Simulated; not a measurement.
# CeNi2As2: which magnetic order is lowest

A self-consistent run ends on one state, which hangs on the start. Several orders of CeNi2As2 are therefore started and their energies compared.

Program: an electronic-structure code. Level of theory: PBE with U = 6 eV on Ce f; plane-wave spin-polarised DFT, collinear, default PAW files, self-consistent single point. Results are calculated unless marked as measured.

Report form: the programs' logs are mostly left out.

In doubt: a part-filled 4f shell, where there is one, can sit in one of many states (steps 2, 3), so energies may not be the lowest and differences between runs may mislead; couplings from runs with rigid moments are approximate, which bears on exchange couplings and what follows from them; derivatives with an open 4f shell can jump between states (in some of the runs), which bears on exchange couplings and what follows from them.

## 1. The structure

Symmetry: I4/mmm, No. 139, tetragonal system. Conventional cell: a = 4.014 Å, b = 4.014 Å, c = 10.093 Å, α = 90.00°, β = 90.00°, γ = 90.00°. Nearest to Ce lie 10 As at 3.14 to 3.70 Å and 8 Ni at 3.22 Å. Ni has 4 As at 2.33 Å and 4 Ni at 2.84 Å and 4 Ce at 3.22 Å nearest. Nearest to As lie 4 Ni at 2.33 Å and 5 As at 2.69 to 3.69 Å and 5 Ce at 3.14 to 3.70 Å. Farther neighbours are not listed.

## 2. Order 1, typed as ferro +++

A self-consistent run from these starting moments shows which magnetic state they lead to.

All moments start parallel, the simplest order.

Contents of input.yaml:

```yaml
crystal:
  lattice:
    - [-2.0071461965, 2.0071461965, 5.046394377]
    - [2.0071461965, -2.0071461965, 5.046394377]
    - [2.0071461965, 2.0071461965, -5.046394377]
  atoms:
    - { symbol: Ce, position: [0.0, 0.0, 0.0], spin: 1.0 }
    - { symbol: Ni, position: [0.25, 0.75, 0.5], spin: 1.0 }
    - { symbol: Ni, position: [0.75, 0.25, 0.5], spin: 1.0 }
    - { symbol: As, position: [0.63343884, 0.63343884, 0.0] }
    - { symbol: As, position: [0.36656116, 0.36656116, 0.0] }
magnetization:
  spin_polarized: true
kpoints:
  mp_grid: { grid: [14, 14, 14] }
hamiltonian:
  xc: pbe
  hubbard: { sites: [{ species: Ce, l: f, u_eff: 6.0 }] }
scf:
  occupations: { method: fermi_dirac, width: 0.05 }
checkpoint:
  write: ground.run
  compress: false
  write_wavefunctions: false
  write_every: 100000
```

The run is started by

```bash
$ dft run input.yaml --threads 4 --pin off --max-ram 8192MiB --backend cpu --events-out ev --progress --plain --runs-dir out
```

The job ended after 5.8 min (4 threads of Arm Neoverse N1, shared host; peak memory 2.9 GiB; 21 min of CPU time).

Site moment by atom:

```tsv
atom	site moment (μB)
Ce1	0.989
Ni2	-0.008
Ni3	-0.008
As4	-0.004
As5	-0.004
```

The run ends ferromagnetic, with moments up to 0.989 μB; some typed moments fell under 0.15 μB.

## 3. Order 2, typed as antiferro q=(0,1/2,0) +−−++−

Wavevectors q are in fractions of the reciprocal vectors of the first cell as typed.

Now an order with opposed moments, at the same cutoff and smearing.

The shells start from the occupation matrices of the lowest run so far, in the hope that the orders share one orbital state.

The cell is doubled to 10 atoms to hold this order.

Contents of input.yaml:

```yaml
crystal:
  lattice:
    - [-2.0071461965, 2.0071461965, 5.046394377]
    - [4.014292393, -4.014292393, 10.092788754]
    - [2.0071461965, 2.0071461965, -5.046394377]
  atoms:
    - { symbol: Ce, position: [0.0, 0.0, 0.0], spin: 1.0 }
    - { symbol: Ce, position: [0.0, 0.5, 0.0], spin: -1.0 }
    - { symbol: Ni, position: [0.25, 0.375, 0.5], spin: -1.0 }
    - { symbol: Ni, position: [0.25, 0.875, 0.5], spin: 1.0 }
    - { symbol: Ni, position: [0.75, 0.125, 0.5], spin: 1.0 }
    - { symbol: Ni, position: [0.75, 0.625, 0.5], spin: -1.0 }
    - { symbol: As, position: [0.63343884, 0.31671942, 0.0] }
    - { symbol: As, position: [0.63343884, 0.81671942, 0.0] }
    - { symbol: As, position: [0.36656116, 0.18328058, 0.0] }
    - { symbol: As, position: [0.36656116, 0.68328058, 0.0] }
magnetization:
  spin_polarized: true
kpoints:
  mp_grid: { grid: [14, 7, 14] }
hamiltonian:
  xc: pbe
  hubbard:
    occupation_matrices:
      a0_more:
        matrix:
          - [0.0063, 0.0, 0.0, 0.0001, 0.0, 0.0, 0.0]
          - [0.0, 0.6144, 0.0, 0.0, 0.0, 0.4793, 0.0]
          - [0.0, 0.0, 0.0074, 0.0, 0.0, 0.0, -0.0017]
          - [0.0001, 0.0, 0.0, 0.0096, 0.0, 0.0, 0.0]
          - [0.0, 0.0, 0.0, 0.0, 0.0093, 0.0, 0.0]
          - [0.0, 0.4793, 0.0, 0.0, 0.0, 0.3815, 0.0]
          - [0.0, 0.0, -0.0017, 0.0, 0.0, 0.0, 0.0054]
      a0_less:
        matrix:
          - [0.0059, 0.0, 0.0, 0.0, 0.0, 0.0, 0.0]
          - [0.0, 0.0058, 0.0, 0.0, 0.0, 0.0007, 0.0]
          - [0.0, 0.0, 0.0064, 0.0, 0.0, 0.0, -0.0014]
          - [0.0, 0.0, 0.0, 0.0084, 0.0, 0.0, 0.0]
          - [0.0, 0.0, 0.0, 0.0, 0.0087, 0.0, 0.0]
          - [0.0, 0.0007, 0.0, 0.0, 0.0, 0.0046, 0.0]
          - [0.0, 0.0, -0.0014, 0.0, 0.0, 0.0, 0.0049]
    sites:
      - { site: 0, l: f, u_eff: 6.0, starting_ns: [{ spin: up, occupation_matrix: a0_more }, { spin: down, occupation_matrix: a0_less }] }
      - { site: 1, l: f, u_eff: 6.0, starting_ns: [{ spin: up, occupation_matrix: a0_less }, { spin: down, occupation_matrix: a0_more }] }
scf:
  occupations: { method: fermi_dirac, width: 0.05 }
  lower_state_search: "off"
checkpoint:
  write: ground.run
  compress: false
  write_wavefunctions: false
  write_every: 100000
```

Wall time 7.2 min (4 threads); peak memory 6.9 GiB.

Site moment by atom:

```tsv
atom	site moment (μB)
Ce1	0.990
Ce2	-0.990
Ni3	-0.002
Ni4	0.002
Ni5	0.002
Ni6	-0.002
As7	0.000
As8	0.000
As9	0.000
As10	0.000
```

The run ends antiferromagnetic, with moments up to 0.990 μB; some typed moments fell under 0.15 μB.

## 4. Run 3 (antiferro q=(1/2,1/2,1/2) +−+−+−)

To compare like with like, the orbital state of the lowest run so far is carried over.

This order needs a doubled cell of 10 atoms.

This run holds the same structure in another cell (a 5.790 → 11.580 Å, b 11.580 → 10.093 Å, c 5.790 → 4.014 Å, α 139.4 → 90.0°, β 139.4 → 69.7°, γ 58.7 → 29.4°).

input.yaml, the sections that differ from step 3:

```yaml
crystal:
  lattice:
    - [-4.014292393, 4.014292393, 10.092788754]
    - [0.0, 0.0, 10.092788754]
    - [0.0, 4.014292393, 0.0]
  atoms:
    - { symbol: Ce, position: [0.0, 0.0, 0.0], spin: 1.0 }
    - { symbol: Ce, position: [0.5, 0.0, 0.0], spin: -1.0 }
    - { symbol: Ni, position: [0.5, 0.75, 0.5], spin: 1.0 }
    - { symbol: Ni, position: [0.0, 0.75, 0.5], spin: -1.0 }
    - { symbol: Ni, position: [0.0, 0.25, 0.5], spin: 1.0 }
    - { symbol: Ni, position: [0.5, 0.25, 0.5], spin: -1.0 }
    - { symbol: As, position: [0.0, 0.63343884, 0.0] }
    - { symbol: As, position: [0.5, 0.63343884, 0.0] }
    - { symbol: As, position: [0.0, 0.36656116, 0.0] }
    - { symbol: As, position: [0.5, 0.36656116, 0.0] }
kpoints:
  mp_grid: { grid: [7, 14, 14] }
# magnetization, hamiltonian, scf, checkpoint: as in step 3
```

It took 7.7 min on 4 threads; peak memory 5.4 GiB.

Residual by cycle:

cycle, log10 residual and a bar from the least value:
```
        1        1.6 ##############################
        2        0.6 ##########################
        4       -0.2 ########################
        5       -1.4 ###################
        6       -1.4 ###################
        8       -2.4 ################
        9        0.0 ########################
       11       -2.1 ################
       12       -3.2 #############
       13       -5.4 #####
       15       -5.6 ####
       16       -6.6
```

The run was cut off at its time limit.

After 16 cycles the residual stands at 2.3e-7.

## 5. Start 4: antiferro q=(0,0,1/2) +−+−+−

To compare like with like, the orbital state of the lowest run so far is carried over.

This order needs a doubled cell of 10 atoms.

This run holds the same structure in another cell (b 11.580 → 5.790 Å, c 5.790 → 11.580 Å).

input.yaml, the sections that differ from step 4:

```yaml
crystal:
  lattice:
    - [-2.0071461965, 2.0071461965, 5.046394377]
    - [2.0071461965, -2.0071461965, 5.046394377]
    - [4.014292393, 4.014292393, -10.092788754]
  atoms:
    - { symbol: Ce, position: [0.0, 0.0, 0.0], spin: 1.0 }
    - { symbol: Ce, position: [0.0, 0.0, 0.5], spin: -1.0 }
    - { symbol: Ni, position: [0.25, 0.75, 0.25], spin: 1.0 }
    - { symbol: Ni, position: [0.25, 0.75, 0.75], spin: -1.0 }
    - { symbol: Ni, position: [0.75, 0.25, 0.25], spin: 1.0 }
    - { symbol: Ni, position: [0.75, 0.25, 0.75], spin: -1.0 }
    - { symbol: As, position: [0.63343884, 0.63343884, 0.0] }
    - { symbol: As, position: [0.63343884, 0.63343884, 0.5] }
    - { symbol: As, position: [0.36656116, 0.36656116, 0.0] }
    - { symbol: As, position: [0.36656116, 0.36656116, 0.5] }
kpoints:
  mp_grid: { grid: [14, 14, 7] }
# magnetization, hamiltonian, scf, checkpoint: as in step 4
```

Run time: 7.7 min. Hardware: 4 threads; peak memory 6.8 GiB.

Residual by cycle:

cycle, log10 residual and a bar from the least value:
```
        1        1.5 ##############################
        2        0.5 ########################
        3        0.4 #######################
        4       -0.2 ###################
        5       -1.4 ############
        6       -2.2 ######
        7       -2.1 #######
        8       -3.3 
        9       -0.6 #################
       10       -1.8 #########
```

The run was cut off at its time limit.

After 10 cycles the residual stands at 0.016.

## 6. The states side by side

Lowest of the starts tried; no proof of the ground state; magnetic atoms are those with over 0.15 μB in the lowest state with moments; «order kept» is no where a typed moment turned over or fell under 0.15 μB. Ranking, by row:

```tsv
typed order	final state	order kept	energy over the lowest (meV an atom)	energy (meV a magnetic atom)	largest moment (μB)	net moment (μB a cell)	atoms
ferro +++	ferromagnetic	no	0	0	0.989	1.007	5
antiferro q=(0,1/2,0) +--++-	antiferromagnetic	no	0.001	0.006	0.99	0	10
```

## 7. What came out

| Quantity | Value |
| --- | --- |
| lowest state found | ferromagnetic (typed ferro +++) |
| largest site moment in that state | 0.989 μB |
| net moment a cell in that state | 1.01 μB |

What this shows: Of the runs that finished, the ferromagnetic state from the start «ferro +++» lies lowest, with moments up to 0.989 μB. A coupling run on the lowest state with moments reads a negative rotation (-0.12 meV a cell at q = (0.29, -0.36, -0.29) of its cell, a point of a coarse mesh), so another order, collinear or not, may lie lower; for orders in the ranking the self-consistent energies outweigh this reading. Not in the ranking, since the run did not finish: «antiferro q=(1/2,1/2,1/2) +−+−+−» and «antiferro q=(0,0,1/2) +−+−+−».

**Limits.** Only free energies at a smearing of 0.05 eV are compared; with states at the Fermi level the differences shift at zero width. Only the starts of this study were tried; further patterns, canted and longer-period orders are not in the ranking. The cell is a computed entry of a database, at its computed volume; whether it is the phase that this substance takes at low temperature was not checked, so the results belong to this structure alone. Compounds of Ce, Sm and Yb can be of mixed valence; a U then imposes a local moment that the real crystal need not have. Open f shells have many stationary orbital fillings and no spin–orbit coupling acts here, so the state need not be the lowest and spin-only moments miss the orbital part.

[Logs and program files are shortened in this print: banners, set-up blocks, solver, clock and traceback lines can be left out without a mark of their own.]

[Logs are printed without paths, hosts, clocks, repeated set-up lines and the standing remarks that a program may print on its own settings, such as how far it seeks lower states.]

[Hosts, paths, dates, database ids (printed as entryN), source tags and the programs' standing remarks are cut or masked in the printed files.]

[Where a cell is said to come from a database of computed structures, the database is the Materials Project.]
